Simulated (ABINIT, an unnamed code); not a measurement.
## A GW run on BaAlSiH (P3m1) in ABINIT, with inputs changed

A base run on BaAlSiH (P3m1), then changed inputs.

Method: LDA and many-body steps on it, plane waves, in ABINIT 10.8.3.

This is a report of a sequence of runs, with most program output left out.

### 1. Set-up

Symmetry: P3m1, No. 156, trigonal system. Conventional cell: a = 4.334 Å, b = 4.334 Å, c = 5.263 Å, α = 90.00°, β = 90.00°, γ = 120.00°. Nearest to Ba lie 3 H at 2.60 Å and 3 Si at 3.47 Å and 3 Al at 3.50 Å. Nearest to Al lie 1 H at 1.74 Å and 3 Si at 2.54 Å. Nearest to Si lie 3 Al at 2.54 Å and 3 H at 3.30 Å and 3 Ba at 3.47 Å. Nearest to H lie 1 Al at 1.74 Å and 3 Ba at 2.60 Å. Farther neighbours are not listed.

As a file:

```cif
data_structure
_symmetry_space_group_name_H-M 'P 1'
_symmetry_Int_Tables_number 1
_cell_length_a 4.3342
_cell_length_b 4.3342
_cell_length_c 5.2626
_cell_angle_alpha 90.000
_cell_angle_beta 90.000
_cell_angle_gamma 120.000
_cell_volume 85.62
loop_
_atom_site_label
_atom_site_type_symbol
_atom_site_fract_x
_atom_site_fract_y
_atom_site_fract_z
_atom_site_occupancy
Ba1 Ba 0.00000 0.00000 0.00044 1
Al2 Al 0.66667 0.33333 0.46525 1
Si3 Si 0.33333 0.66667 0.54231 1
H4 H 0.66667 0.33333 0.13491 1
```

The cell and positions are those that the Materials Project relaxed with its own functionals (PBE, PBE+U or r2SCAN), kept fixed. Spin-orbit coupling is left out unless a step names it.

### 2. Screening, 3×3×2 mesh, 88 bands, screening to 114.3 eV

This step: ABINIT 10.8.3; RPA screening on LDA, plane waves, norm-conserving pseudopotentials.

The RPA dielectric matrix is built and inverted for each q.

run.abi reads:

```
acell 3*1.0 Angstrom
rprim 
  4.334227520372 0.000000000006 0.000000000000
  -2.167113760192 3.753551138421 0.000000000000
  0.000000000000 0.000000000000 5.262552000000
ntypat 4
znucl 56 13 14 1
natom 4
typat 1 2 3 4
xred 
  0.000000000000 0.000000000000 0.000436000000
  0.666666666667 0.333333333333 0.465248000000
  0.333333333333 0.666666666667 0.542307000000
  0.666666666667 0.333333333333 0.134910000000
pp_dirpath "pseudos"
pseudos "Ba.upf, Al.upf, Si.upf, H.upf"
ecut 31
ngkpt 3 3 2
nshiftk 1
shiftk 0 0 0
kptopt 1
chksymbreak 0
istwfk *1
occopt 1
irdwfk 1
optdriver 3
nband 88
ecuteps 4.2
inclvkb 2
awtr 1
symchi 1
indata_prefix "in"
outdata_prefix "out"
tmpdata_prefix "tmp"
```

On the command line:

```sh
> OMP_NUM_THREADS=1 mpirun -n 4 abinit run.abi > log
```

Run time: 10 s. Hardware: 4 MPI ranks of Intel Xeon Platinum 8488C (Sapphire Rapids), shared host; peak memory 0.65 GiB.

Numbers from this step:

| Item | Value |
| --- | --- |
| ε∞ with local fields, on this mesh, along the program's q direction | 22.19 |
| the same without local fields | 24.91 |
| plasma frequency | 17.03 eV |
| plane waves in the screening matrix | 225 |

Local fields lower ε∞ by 11 %. On a Γ-centred mesh this coarse the value itself is usually too large, while a short band sum pulls it down.

### 3. Base

The self-energy is evaluated for the states that the input lists, and the levels follow from it, in one-shot runs by the linearised quasiparticle equation.

This step: G0W0 on LDA, plane waves, norm-conserving pseudopotentials.

Edit run.abi of step 2 so:

```diff
@@ -25,8 +25,19 @@
 irdwfk 1
-optdriver 3
+optdriver 4
 nband 88
+gwcalctyp 0
+ecutsigx 31
+symsigma 1
+nkptgw 3
+kptgw 
+  0.0000000000 0.0000000000 0.5000000000
+  0.3333333333 0.0000000000 0.0000000000
+  0.0000000000 0.0000000000 0.0000000000
+bdgw 
+  7 12
+  8 11
+  8 12
 ecuteps 4.2
-inclvkb 2
-awtr 1
-symchi 1
+irdscr 1
+ppmodel 1
 indata_prefix "in"
```

It took 8.9 s on 4 MPI ranks; peak memory 0.61 GiB.

Numbers from this step:

```
G0W0 gap on the points computed              : 1.464 eV
starting gap on the mesh                     : 1.072 eV
k of the valence top                         : 0, 0, 0.5
k of the conduction bottom                   : 0.3333, 0, 0
Z at the valence top                         : 0.755
Z at the conduction bottom                   : 0.77
least direct G0W0 gap on the computed points : 1.954 eV
```

The gap on the mesh goes from 1.07 eV to 1.46 eV, a correction of +0.39 eV.

### 4. Exchange cutoff

Edit run.abi of step 3 so:

```diff
@@ -28,3 +28,3 @@
 gwcalctyp 0
-ecutsigx 31
+ecutsigx 62
 symsigma 1
```

It took 9.7 s on 4 MPI ranks; peak memory 0.68 GiB.

This step gave:

```
G0W0 gap on the points computed              : 1.463 eV
starting gap on the mesh                     : 1.072 eV
k of the valence top                         : 0, 0, 0.5
k of the conduction bottom                   : 0.3333, 0, 0
Z at the valence top                         : 0.755
Z at the conduction bottom                   : 0.77
least direct G0W0 gap on the computed points : 1.954 eV
```

### 5. More bands than the file holds

Edit run.abi of step 4 so:

```diff
@@ -26,5 +26,5 @@
 optdriver 4
-nband 88
+nband 609
 gwcalctyp 0
-ecutsigx 62
+ecutsigx 31
 symsigma 1
```

Run time: 2.6 s. Hardware: 4 MPI ranks; peak memory 0.06 GiB.

The run stopped with an error after 2.6 s.

The program's words: Number of bands stored WFK file is less than required. WFK mband: 211, self-energy nband: 609

The fault put into this input: more bands than the file holds.

### 6. The runs together

Times are wall times on 4 MPI ranks of Intel Xeon Platinum 8488C (Sapphire Rapids), shared host, good to a factor of about two. A run's time includes the screening step that it read.

```tsv
run	mesh	bands	screening cutoff (eV)	DFT gap (eV)	gap on the mesh (eV)	direct (eV)	ε∞ used	time
base	3×3×2	88	114.3	1.072	1.464	1.954	22.19	19 s
exchange cutoff	3×3×2	88	114.3	1.072	1.463	1.954	22.19	20 s
```

### 7. Summary of results

```yaml
base: 1.464 eV
exchange_cutoff: 1.463 eV
known_limits: not at the basis limit; no spin-orbit coupling; coarse k mesh
```

In words: Exchange cutoff: −0.001 eV against base (keys changed: ecutsigx). Bands and cutoff are finite, so the gap is not at the basis limit. The miss can reach some tenths of an eV and take either sign; the mesh is an error of its own. In the G0W0 runs levels were corrected at 3 k points alone, so a gap called «on the mesh» is the least over those, and an edge elsewhere would be missed. A denser mesh or path gives a starting gap of 0.66 eV: the GW mesh misses a band edge, so its gaps are not the fundamental one. The 3×3×2 mesh is coarse for this cell, which bears on the long-range parts of exchange and screening. The many-body steps are scalar-relativistic: spin-orbit coupling is not in them.

[Paths, hosts, dates, memory and timing lines, banners, echoed tables and standing remarks are left out of the program output.]

[Logs are printed without paths, hosts, clocks, repeated set-up lines and the standing remarks that a program may print on its own settings, such as how far it seeks lower states.]

[Runs of the session that timed out or met a known fault of the program may be left out.]

[Hosts, paths, dates, database ids (printed as entryN), source tags and the programs' standing remarks are cut or masked in the printed files.]

[G0W0 gaps are taken among the corrected bands and points alone; a level outside them can change the order at an edge.]

[Where the unnamed code stands beside ABINIT at settings called matched, ABINIT's density can come from a denser mesh and the files from another edition; pairs whose starting gaps differed by over 0.03 eV were left out, so agreement reads better than it is.]
